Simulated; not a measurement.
# Ac2O3 (P-3m1): the host for defect calculations

Aim: the runs on the perfect crystal Ac2O3 (P-3m1) that a defect calculation needs first.

Main program and level: unnamed code; plane-wave PAW DFT, PBEsol; relaxation of the defect-free supercell from random displacements, a test of the host's stability; PAW set dft+soft_1.

## (1) Starting point

The cell holds 60 atoms: 24 Ac and 36 O. Cell: a = 8.128 Å, b = 12.192 Å, c = 12.451 Å, α = 90.0°, β = 90.0°, γ = 120.0°.

## (2) Defect free supercell relaxed from displaced atoms

The input displaces the atoms at random before the relaxation, so that it can leave a symmetric saddle if there is one.

pristine.rattled/input.yaml reads:

```yaml
crystal:
  lattice:
    - [8.1280089254, 0.0, 0.0]
    - [-6.096006694, 10.5585933173, 0.0]
    - [0.0, 0.0, 12.4511813463]
  atoms:
    - { symbol: Ac, position: [0.3333333334, 0.1111111111, 0.3778543493] }
    - { symbol: Ac, position: [0.1666666666, 0.2222222222, 0.1221456507] }
    - { symbol: O, position: [0.3333333334, 0.1111111111, 0.1776991928] }
    - { symbol: O, position: [0.1666666666, 0.2222222222, 0.3223008072] }
    - { symbol: O, position: [0.0, 0.0, 0.0] }
    - { symbol: Ac, position: [0.3333333334, 0.1111111111, 0.8778543493] }
    - { symbol: Ac, position: [0.1666666666, 0.2222222222, 0.6221456507] }
    - { symbol: O, position: [0.3333333334, 0.1111111111, 0.6776991928] }
    - { symbol: O, position: [0.1666666666, 0.2222222222, 0.8223008072] }
    - { symbol: O, position: [0.0, 0.0, 0.5] }
    - { symbol: Ac, position: [0.3333333334, 0.4444444444, 0.3778543493] }
    - { symbol: Ac, position: [0.1666666666, 0.5555555556, 0.1221456507] }
    - { symbol: O, position: [0.3333333334, 0.4444444444, 0.1776991928] }
    - { symbol: O, position: [0.1666666666, 0.5555555556, 0.3223008072] }
    - { symbol: O, position: [0.0, 0.3333333333, 0.0] }
    - { symbol: Ac, position: [0.3333333334, 0.4444444444, 0.8778543493] }
    - { symbol: Ac, position: [0.1666666666, 0.5555555556, 0.6221456507] }
    - { symbol: O, position: [0.3333333334, 0.4444444444, 0.6776991928] }
    - { symbol: O, position: [0.1666666666, 0.5555555556, 0.8223008072] }
    - { symbol: O, position: [0.0, 0.3333333333, 0.5] }
    - { symbol: Ac, position: [0.3333333334, 0.7777777778, 0.3778543493] }
    - { symbol: Ac, position: [0.1666666666, 0.8888888889, 0.1221456507] }
    - { symbol: O, position: [0.3333333334, 0.7777777778, 0.1776991928] }
    - { symbol: O, position: [0.1666666666, 0.8888888889, 0.3223008072] }
    - { symbol: O, position: [0.0, 0.6666666667, 0.0] }
    - { symbol: Ac, position: [0.3333333334, 0.7777777778, 0.8778543493] }
    - { symbol: Ac, position: [0.1666666666, 0.8888888889, 0.6221456507] }
    - { symbol: O, position: [0.3333333334, 0.7777777778, 0.6776991928] }
    - { symbol: O, position: [0.1666666666, 0.8888888889, 0.8223008072] }
    - { symbol: O, position: [0.0, 0.6666666667, 0.5] }
    - { symbol: Ac, position: [0.8333333333, 0.1111111111, 0.3778543493] }
    - { symbol: Ac, position: [0.6666666666, 0.2222222222, 0.1221456507] }
    - { symbol: O, position: [0.8333333333, 0.1111111111, 0.1776991928] }
    - { symbol: O, position: [0.6666666666, 0.2222222222, 0.3223008072] }
    - { symbol: O, position: [0.5, 0.0, 0.0] }
    - { symbol: Ac, position: [0.8333333333, 0.1111111111, 0.8778543493] }
    - { symbol: Ac, position: [0.6666666666, 0.2222222222, 0.6221456507] }
    - { symbol: O, position: [0.8333333333, 0.1111111111, 0.6776991928] }
    - { symbol: O, position: [0.6666666666, 0.2222222222, 0.8223008072] }
    - { symbol: O, position: [0.5, 0.0, 0.5] }
    - { symbol: Ac, position: [0.8333333333, 0.4444444444, 0.3778543493] }
    - { symbol: Ac, position: [0.6666666666, 0.5555555556, 0.1221456507] }
    - { symbol: O, position: [0.8333333333, 0.4444444444, 0.1776991928] }
    - { symbol: O, position: [0.6666666666, 0.5555555556, 0.3223008072] }
    - { symbol: O, position: [0.5, 0.3333333333, 0.0] }
    - { symbol: Ac, position: [0.8333333333, 0.4444444444, 0.8778543493] }
    - { symbol: Ac, position: [0.6666666666, 0.5555555556, 0.6221456507] }
    - { symbol: O, position: [0.8333333333, 0.4444444444, 0.6776991928] }
    - { symbol: O, position: [0.6666666666, 0.5555555556, 0.8223008072] }
    - { symbol: O, position: [0.5, 0.3333333333, 0.5] }
    - { symbol: Ac, position: [0.8333333333, 0.7777777778, 0.3778543493] }
    - { symbol: Ac, position: [0.6666666666, 0.8888888889, 0.1221456507] }
    - { symbol: O, position: [0.8333333333, 0.7777777778, 0.1776991928] }
    - { symbol: O, position: [0.6666666666, 0.8888888889, 0.3223008072] }
    - { symbol: O, position: [0.5, 0.6666666667, 0.0] }
    - { symbol: Ac, position: [0.8333333333, 0.7777777778, 0.8778543493] }
    - { symbol: Ac, position: [0.6666666666, 0.8888888889, 0.6221456507] }
    - { symbol: O, position: [0.8333333333, 0.7777777778, 0.6776991928] }
    - { symbol: O, position: [0.6666666666, 0.8888888889, 0.8223008072] }
    - { symbol: O, position: [0.5, 0.6666666667, 0.5] }
basis:
  ecutwfc: 420
  xc_grid: 2
hamiltonian:
  xc: pbesol
  pseudopotentials: { kind: paw, paw: { O: "soft_1/O.paw" }, xc_functional: pbe }
kpoints:
  mp_grid: { grid: [1, 1, 1] }
scf:
  occupations: { method: fermi_dirac, width: 0.01 }
  max_iter: 100
  lower_state_search: "off"
output:
  forces: true
relax:
  f_tol: 0.015
  max_steps: 120
  random_displacement: { amplitude: 0.06, seed: 9441 }
checkpoint:
  write: "../pristine.rattled.run"
  compress: false
  write_wavefunctions: false
  write_every: 100000
```

Launch:

```
> dft run input.yaml --threads 8 --pin off --max-ram 15073MiB --backend cpu --events-out ev --progress --plain --runs-dir out
```

Numbers of over 12 decimals in the logs are rounded to 6 here.

Output:

```text
[... repeated set-up lines and file paths are left out, and long positions are rounded to six places ...]
Warning: basis.ecutwfc = 420 eV is below the records' recommended 590 eV, and the density's cutoff is lower with it unless basis.ecutrho_ratio is high enough to keep the records' density cutoff: compare with a run at a higher cutoff
Engine: dft, x86_64-unknown-linux-gnu
Pseudopotentials: kind: paw
Pseudopotential: Ac, paw, valence charge 21, recommended cutoff 590 eV (normal), Ac.paw
Pseudopotential: O, paw, valence charge 6, recommended cutoff 420 eV (normal), soft_1/O.paw
Functional definition: PBEsol
  exchange = pbesol_x
  correlation = pbesol_c
Crystal: 60 atoms, lattice volume = 1068.565 Å³
Basis set: ecut = 420 eV, 20887 PW (Γ), exchange–correlation on 128×192×192 points (8 copies of the dense FFT grid, shifted against one another)
Bands: 432, of which v1, the nominal top of the filled ones, is band 360 counted from 1 (359 counted from 0)
Symmetry: 1 space group operations
k-points: 1
Non-local potential: Ac, projectors of the file, l = 0: 3, l = 1: 3, l = 2: 3, l = 3: 3
Non-local potential: O, projectors of the file, l = 0: 2, l = 1: 2, l = 2: 1
PAW form: soft (Blöchl's): semilocal exchange-correlation on the pseudo side does not see the compensation charge
PAW frozen core: Ac, regenerated for the run's functional, and the local potential with it (the file was generated under x = pbe(κ = 0.804, μ = 0.219515), c = pbe(β = 0.066725))
PAW frozen core: O, regenerated for the run's functional, and the local potential with it (the file was generated under x = pbe(κ = 0.804, μ = 0.219515), c = pbe(β = 0.066725))
PAW one-centre angular grid: Ac, 590 points (default); XC on 64 Gauss nodes
PAW one-centre angular grid: O, 110 points (default); XC on 64 Gauss nodes
Initial density: superposition of atomic densities (chi_scale 0.1, normalization cell, long waves kept (reshape's long-wave potential 0.04 eV rms))
Initial wavefunctions: pseudopotential atomic-orbital guess
Functional: x = pbesol(κ = 0.804, μ = 0.123457), c = pbesol(β = 0.046)
SCF iter   1: F=—  HF=-400924.260272 eV  |F-HF|=—  |Δ(HF+E_count)|=         —  Δρ=9.87e-2  dr2=1.03e2  ethr=3.10e-3  ⟨swp⟩=7.0  Hψ=1716  notcnv=0  defer=51
preconditioner: auto → Resta (q_TF=auto, 2.555 Å⁻¹)  ε∞=4.5  [insulator: Δε(μ)=2.647 eV  Ē_g=12.645 eV  σ=0.010 eV  W_gap=1.00  n_scr=286 (ndim 8)  ℏωp=23.6 eV  f_vac=0.003  D(μ)=0.00/eV (n_scr^D=0)  ε∞_Penn≈4.5]
SCF iter   2: F=—  HF=-400902.193437 eV  |F-HF|=—  |Δ(HF+E_count)|=    2.21e1  Δρ=2.63e-2  dr2=1.16e1  ethr=3.10e-3  ⟨swp⟩=3.0  Hψ=921  notcnv=0  defer=66
SCF iter   3: F=—  HF=-400899.795329 eV  |F-HF|=—  |Δ(HF+E_count)|=    2.40e0  Δρ=1.37e-2  dr2=3.29e0  ethr=1.61e-3  ⟨swp⟩=4.0  Hψ=617  notcnv=0  defer=66
SCF iter   4: F=—  HF=-400899.066908 eV  |F-HF|=—  |Δ(HF+E_count)|=   7.28e-1  Δρ=2.65e-3  dr2=1.08e-1  ethr=4.57e-4  ⟨swp⟩=3.0  Hψ=615  notcnv=0  defer=66
SCF iter   5: F=—  HF=-400899.121970 eV  |F-HF|=—  |Δ(HF+E_count)|=   5.51e-2  Δρ=1.21e-3  dr2=1.53e-2  ethr=1.50e-5  ⟨swp⟩=3.0  Hψ=570  notcnv=0  defer=66
SCF iter   6: F=—  HF=-400899.128510 eV  |F-HF|=—  |Δ(HF+E_count)|=   6.54e-3  Δρ=4.35e-4  dr2=1.96e-3  ethr=2.12e-6  ⟨swp⟩=3.0  Hψ=586  notcnv=0  defer=66
SCF iter   7: F=—  HF=-400899.131751 eV  |F-HF|=—  |Δ(HF+E_count)|=   3.24e-3  Δρ=9.61e-5  dr2=1.20e-4  ethr=2.72e-7  ⟨swp⟩=2.0  Hψ=646  notcnv=0  defer=66
SCF iter   8: F=—  HF=-400899.131890 eV  |F-HF|=—  |Δ(HF+E_count)|=   1.39e-4  Δρ=3.94e-5  dr2=1.29e-5  ethr=1.67e-8  ⟨swp⟩=2.0  Hψ=689  notcnv=0  defer=66
SCF iter   9: F=-400899.131891 eV  HF=-400899.131892 eV  |F-HF|=7.46e-7  |Δ(HF+E_count)|=   1.29e-6  Δρ=1.33e-5  dr2=1.56e-6  ethr=7.81e-10  ⟨swp⟩=4.0  Hψ=1144  notcnv=0
SCF 1 converged in 9 iterations: F = -400899.131891 eV  dr2 = 1.56e-6
  greatest PAW one-centre occupation: 0.994 electrons in one spin orbital (limit 2), on the Ac atom at site 36 (counted from 0), in its partial waves of l = 2
relax step   1: F+E_penalty+E_count = -400899.13189090 eV  Δ(F+E_penalty+E_count) = +0.000e0 eV  max|allowed force component| = 8.138e-1 eV/Å  Δτ_max = 0.0000 Å  (9 SCF iters, dr2 threshold 5.63e-6 eV, accepted)
[... the SCF cycles and remarks between the steps are left out from here to the last step ...]
relax step   2: F+E_penalty+E_count = -400897.76493089 eV  Δ(F+E_penalty+E_count) = +1.367e0 eV  max|allowed force component| = 2.258e0 eV/Å  Δτ_max = 0.1968 Å  (8 SCF iters, dr2 threshold 4.14e-5 eV, rejected (line search))
relax step   3: F+E_penalty+E_count = -400899.91436967 eV  Δ(F+E_penalty+E_count) = -7.825e-1 eV  max|allowed force component| = 8.574e-2 eV/Å  Δτ_max = 0.0823 Å  (10 SCF iters, accepted)
relax step   4: F+E_penalty+E_count = -400899.89386820 eV  Δ(F+E_penalty+E_count) = +2.050e-2 eV  max|allowed force component| = 1.320e-1 eV/Å  Δτ_max = 0.0313 Å  (7 SCF iters, dr2 threshold 4.59e-7 eV, rejected (line search))
relax step   5: F+E_penalty+E_count = -400899.92285761 eV  Δ(F+E_penalty+E_count) = -8.488e-3 eV  max|allowed force component| = 4.995e-2 eV/Å  Δτ_max = 0.0153 Å  (7 SCF iters, accepted)
relax step   6: F+E_penalty+E_count = -400899.91046245 eV  Δ(F+E_penalty+E_count) = +1.240e-2 eV  max|allowed force component| = 7.649e-2 eV/Å  Δτ_max = 0.0361 Å  (8 SCF iters, rejected (line search))
relax step   7: F+E_penalty+E_count = -400899.92527772 eV  Δ(F+E_penalty+E_count) = -2.420e-3 eV  max|allowed force component| = 1.872e-2 eV/Å  Δτ_max = 0.0146 Å  (8 SCF iters, accepted)
relax step   8: F+E_penalty+E_count = -400899.91678357 eV  Δ(F+E_penalty+E_count) = +8.494e-3 eV  max|allowed force component| = 8.197e-2 eV/Å  Δτ_max = 0.0096 Å  (7 SCF iters, rejected (line search))
SCF iter   1: F=—  HF=-400899.925485 eV  |F-HF|=—  |Δ(HF+E_count)|=         —  Δρ=1.11e-3  dr2=8.43e-3  ethr=1.16e-5  ⟨swp⟩=4.0  Hψ=859  notcnv=0  defer=66
SCF iter   2: F=—  HF=-400899.924098 eV  |F-HF|=—  |Δ(HF+E_count)|=   1.39e-3  Δρ=5.86e-4  dr2=2.10e-3  ethr=1.17e-6  ⟨swp⟩=3.0  Hψ=903  notcnv=0  defer=66
SCF iter   3: F=—  HF=-400899.923600 eV  |F-HF|=—  |Δ(HF+E_count)|=   4.98e-4  Δρ=1.15e-4  dr2=1.30e-4  ethr=2.91e-7  ⟨swp⟩=2.0  Hψ=581  notcnv=0  defer=66
SCF iter   4: F=—  HF=-400899.923616 eV  |F-HF|=—  |Δ(HF+E_count)|=   1.61e-5  Δρ=4.81e-5  dr2=2.11e-5  ethr=1.81e-8  ⟨swp⟩=2.0  Hψ=582  notcnv=0  defer=66
SCF iter   5: F=—  HF=-400899.925607 eV  |F-HF|=—  |Δ(HF+E_count)|=   1.99e-3  Δρ=1.42e-5  dr2=1.73e-6  ethr=2.93e-9  ⟨swp⟩=2.0  Hψ=558  notcnv=0  defer=66
SCF iter   6: F=—  HF=-400899.925608 eV  |F-HF|=—  |Δ(HF+E_count)|=   4.76e-7  Δρ=8.19e-6  dr2=6.18e-7  ethr=2.40e-10  ⟨swp⟩=2.0  Hψ=560  notcnv=0  defer=66
[...]
Free energy (F): -400899.925608 eV
Harris-Foulkes:  -400899.925608 eV  (|F-HF|=1.80e-8)
Internal energy: -400899.925608 eV  (E = F + TS)
E sigma→0 (E₀):  -400899.925608 eV
Fermi energy:    13.902187 eV
--- Per-component energies (eV) ---
  E_band       = -12900.384518
  E_kinetic    = 15683.127986
  E_local      = -83313.336043  (includes V_loc(G=0)·N_el)
  E_nonlocal   = 17146.553244
  E_hartree    = 29164.444363
  E_xc         = -17339.605344
  E_vxc        = -8720.476479  (∫ρ·V_xc dr)
  E_paw        = -281124.144108  (= ΣΔE_a)
  E_vpaw       = -12026.916434  (= ΣTr[D̂ρ^β])
  E_aug_tail   = 1.772433  (compensation charges beyond the density's cutoff)
  E_ewald      = -81125.715919
  E_core_change = 6.977779  (= ΣΔE_core)
  E_smearing   = -0.000000  (= −TS)
  E_closure    = 0.000000  (closes the sum)
  Σ components = -400899.925608   (vs F -400899.925608, Δ=0.00e0)
--- Forces (eV/Å), atoms counted from 1 ---
  atom   1  Ac    -0.00356789    -0.00028339     0.00371672
  atom   2  Ac    -0.00152183     0.00497972    -0.00946168
  atom   3  O      0.00336714    -0.00568808    -0.00034305
  atom   4  O      0.00071793     0.00766939     0.00273410
  atom   5  O      0.00138935    -0.00193676     0.00012149
  atom   6  Ac     0.00321988    -0.00070098     0.00172768
  atom   7  Ac     0.00344860    -0.00530668     0.00389890
  atom   8  O     -0.00204280    -0.00607166     0.00294157
  atom   9  O      0.00013101     0.00568396     0.00044670
  atom  10  O     -0.00187977    -0.00536804    -0.00230734
  atom  11  Ac     0.00604281    -0.00226145    -0.00568864
  atom  12  Ac    -0.00816734    -0.00524947    -0.00601534
  atom  13  O     -0.00085953    -0.00542313     0.00349017
  atom  14  O      0.00050175     0.00821994     0.00255092
  atom  15  O      0.00282821     0.00321529     0.00043592
  atom  16  Ac    -0.00474460    -0.00764158     0.00099143
  atom  17  Ac     0.00763803     0.00838270     0.00824078
  atom  18  O     -0.00144693    -0.00505818    -0.00027956
  atom  19  O      0.00104385     0.00808184     0.00019082
  atom  20  O     -0.00027485     0.00217209    -0.00291893
  atom  21  Ac    -0.00135040    -0.01144830    -0.00326907
  atom  22  Ac    -0.00683978     0.00358067    -0.00867599
  atom  23  O     -0.00068676    -0.00322601     0.00094931
  atom  24  O      0.00014773     0.00200925     0.00331176
  atom  25  O      0.00602201     0.00499200    -0.00212182
  atom  26  Ac     0.00155932    -0.00129851    -0.00142060
  atom  27  Ac    -0.00054380     0.01192846     0.00473804
  atom  28  O      0.00336230    -0.00789670    -0.00065988
  atom  29  O     -0.00109572    -0.00037542    -0.00004791
  atom  30  O     -0.00370992     0.00091105    -0.00112090
  atom  31  Ac     0.00808661    -0.00267781     0.00225118
  atom  32  Ac     0.00368766     0.00679902    -0.00958580
  atom  33  O     -0.00583201    -0.00931010    -0.00098200
  atom  34  O     -0.00038716     0.00289400    -0.00026560
  atom  35  O      0.00039545    -0.00638552     0.00898758
  atom  36  Ac    -0.01202580     0.00163797    -0.00140284
  atom  37  Ac    -0.00064527    -0.00574155     0.00443692
  atom  38  O      0.00409669    -0.00656430     0.00383119
  atom  39  O      0.00296714     0.00748018     0.00325775
  atom  40  O      0.00072563    -0.00391416    -0.01016623
[...]
atom  49  O      0.00292061     0.00109444     0.00059261
  atom  50  O     -0.00564711     0.00339528    -0.00593036
  atom  51  Ac     0.00297295    -0.00703381    -0.00067345
  atom  52  Ac     0.00542050     0.00386701    -0.00341497
  atom  53  O     -0.00329184     0.00084533     0.00191302
  atom  54  O      0.00197804     0.00249536     0.00152873
  atom  55  O     -0.00389587     0.00015833     0.00329104
  atom  56  Ac     0.00170549     0.00050121     0.00013449
  atom  57  Ac    -0.00033397     0.01178397     0.00300980
  atom  58  O      0.00079608    -0.00328644     0.00236249
  atom  59  O     -0.00269077    -0.00128298     0.00196407
  atom  60  O      0.00091677     0.00320815    -0.00521554
  max |Σ_I F_I| component: 6.57e-5 eV/Å
--- Relaxed structure (9 steps of the walk, 5 accepted, 0 SCFs on fresh bases) ---
  F+E_penalty+E_count = -400899.92560778 eV   max|allowed force component| = 1.203e-2 eV/Å
  atoms:
    - { symbol: Ac, position: [0.332222, 0.109601, 0.377280] }
    - { symbol: Ac, position: [0.167584, 0.223316, 0.122043] }
    - { symbol: O, position: [0.332354, 0.109817, 0.178058] }
    - { symbol: O, position: [0.167480, 0.223163, 0.321268] }
    - { symbol: O, position: [-0.000235, -9.065419976686663e-5, -0.000309] }
    - { symbol: Ac, position: [0.332318, 0.109664, 0.877137] }
    - { symbol: Ac, position: [0.167628, 0.223406, 0.621866] }
    - { symbol: O, position: [0.332337, 0.109788, 0.677871] }
    - { symbol: O, position: [0.167497, 0.223171, 0.821067] }
    - { symbol: O, position: [0.000150, -0.000150, 0.499468] }
    - { symbol: Ac, position: [0.332272, 0.443025, 0.377261] }
    - { symbol: Ac, position: [0.167775, 0.556722, 0.121960] }
    - { symbol: O, position: [0.332523, 0.443207, 0.177943] }
    - { symbol: O, position: [0.167601, 0.556509, 0.321081] }
    - { symbol: O, position: [-0.000432, 0.332905, -0.000407] }
    - { symbol: Ac, position: [0.332400, 0.442964, 0.877231] }
    - { symbol: Ac, position: [0.167476, 0.556612, 0.621921] }
    - { symbol: O, position: [0.332460, 0.443196, 0.678008] }
    - { symbol: O, position: [0.167422, 0.556434, 0.821277] }
    - { symbol: O, position: [0.000257, 0.333325, 0.499574] }
    - { symbol: Ac, position: [0.332336, 0.776372, 0.377249] }
    - { symbol: Ac, position: [0.167666, 0.890026, 0.121977] }
    - { symbol: O, position: [0.332508, 0.776534, 0.177888] }
    - { symbol: O, position: [0.167513, 0.889821, 0.321114] }
    - { symbol: O, position: [-0.000578, 0.666304, -0.000305] }
    - { symbol: Ac, position: [0.332297, 0.776295, 0.877225] }
    - { symbol: Ac, position: [0.167562, 0.889910, 0.621936] }
    - { symbol: O, position: [0.332342, 0.776475, 0.678094] }
    - { symbol: O, position: [0.167470, 0.889806, 0.821241] }
    - { symbol: O, position: [0.000416, 0.666498, 0.499548] }
    - { symbol: Ac, position: [0.832264, 0.109675, 0.377326] }
    - { symbol: Ac, position: [0.667612, 0.223312, 0.122059] }
    - { symbol: O, position: [0.832531, 0.109904, 0.178178] }
    - { symbol: O, position: [0.667498, 0.223183, 0.321340] }
    - { symbol: O, position: [0.500267, 8.140891489321738e-5, -0.000538] }
    - { symbol: Ac, position: [0.832384, 0.109627, 0.877118] }
    - { symbol: Ac, position: [0.667506, 0.223325, 0.621835] }
    - { symbol: O, position: [0.832363, 0.109784, 0.677742] }
    - { symbol: O, position: [0.667368, 0.223061, 0.820989] }
    - { symbol: O, position: [0.499712, -0.000302, 0.499724] }
    - { symbol: Ac, position: [0.832463, 0.443059, 0.377270] }
    - { symbol: Ac, position: [0.667831, 0.556734, 0.122007] }
    - { symbol: O, position: [0.832513, 0.443159, 0.178056] }
    - { symbol: O, position: [0.667663, 0.556522, 0.321293] }
    - { symbol: O, position: [0.499799, 0.333032, -0.000598] }
    - { symbol: Ac, position: [0.832210, 0.442862, 0.877167] }
    - { symbol: Ac, position: [0.667450, 0.556510, 0.621927] }
    - { symbol: O, position: [0.832406, 0.443068, 0.677951] }
    - { symbol: O, position: [0.667448, 0.556451, 0.821079] }
    - { symbol: O, position: [0.500116, 0.333151, 0.499783] }
    - { symbol: Ac, position: [0.832357, 0.776402, 0.377268] }
    - { symbol: Ac, position: [0.667770, 0.890113, 0.121974] }
    - { symbol: O, position: [0.832487, 0.776507, 0.178066] }
    - { symbol: O, position: [0.667507, 0.889868, 0.321230] }
    - { symbol: O, position: [0.500340, 0.666570, -0.000535] }
    - { symbol: Ac, position: [0.832138, 0.776194, 0.877180] }
    - { symbol: Ac, position: [0.667452, 0.889871, 0.621910] }
    - { symbol: O, position: [0.832304, 0.776375, 0.677848] }
    - { symbol: O, position: [0.667516, 0.889817, 0.821081] }
    - { symbol: O, position: [0.499645, 0.666362, 0.499641] }
[key lines of the parts left out:]
SCF converged after 7 iterations
```

Run time: 37 s. Hardware: 8 threads of Intel Xeon 6975P-C (Granite Rapids), shared host; peak memory 2.5 GiB; 4.2 min of CPU time.

The steps of the relaxation:

| step | energy less that of the first step (eV) | largest force component (eV/Å) |
| --- | --- | --- |
| 1 | 0.0000 | 0.8138 |
| 2 | 1.3670 | 2.2584 |
| 3 | -0.7825 | 0.0857 |
| 4 | -0.7620 | 0.1320 |
| 5 | -0.7910 | 0.0500 |
| 6 | -0.7786 | 0.0765 |
| 7 | -0.7934 | 0.0187 |
| 8 | -0.7849 | 0.0820 |
| 9 | -0.7937 | 0.0120 |

Relaxation steps 2, 4, 6, 8 were tried and not accepted.

The atoms that moved most (Å, from the sites as typed, ahead of the random displacement, the mean shift of all atoms taken out):

| atom | dx | dy | dz | length |
| --- | --- | --- | --- | --- |
| O9 | 0.000 | 0.012 | -0.010 | 0.016 |
| O14 | 0.001 | 0.012 | -0.010 | 0.016 |
| O28 | -0.001 | -0.012 | 0.010 | 0.016 |
| O33 | 0.000 | -0.011 | 0.011 | 0.016 |
| O39 | 0.000 | 0.011 | -0.011 | 0.016 |
| O59 | 0.000 | 0.012 | -0.010 | 0.015 |
| O3 | -0.001 | -0.012 | 0.010 | 0.015 |
| Ac52 | 0.001 | 0.015 | 0.003 | 0.015 |

The relaxation ends 13 meV an atom lower than the displaced start, with a largest force component of 0.012 eV/Å.

## (3) What came out

| Property | Result |
| --- | --- |
| symmetric supercell less the displaced and relaxed one | 0.000 eV |

**Reading.** The energy fell by 0.794 eV from the randomly displaced start; against the sites as typed, O9 ends farthest off, by 0.02 Å, once the mean shift is taken out. The displaced cell ends within 0.01 eV of the symmetric one, so no lower structure shows in this supercell. All at zero temperature.

[Logs are printed without paths, hosts, clocks, repeated set-up lines and the standing remarks that a program may print on its own settings, such as how far it seeks lower states.]

[Hosts, paths, dates, database ids (printed as entryN), source tags and the programs' standing remarks are cut or masked in the printed files.]

[Runs of the host that timed out are not shown.]

[For some hosts the program warned that the k-mesh of the response run may be too coarse for force constants and the static dielectric constant; such warnings are not always shown.]
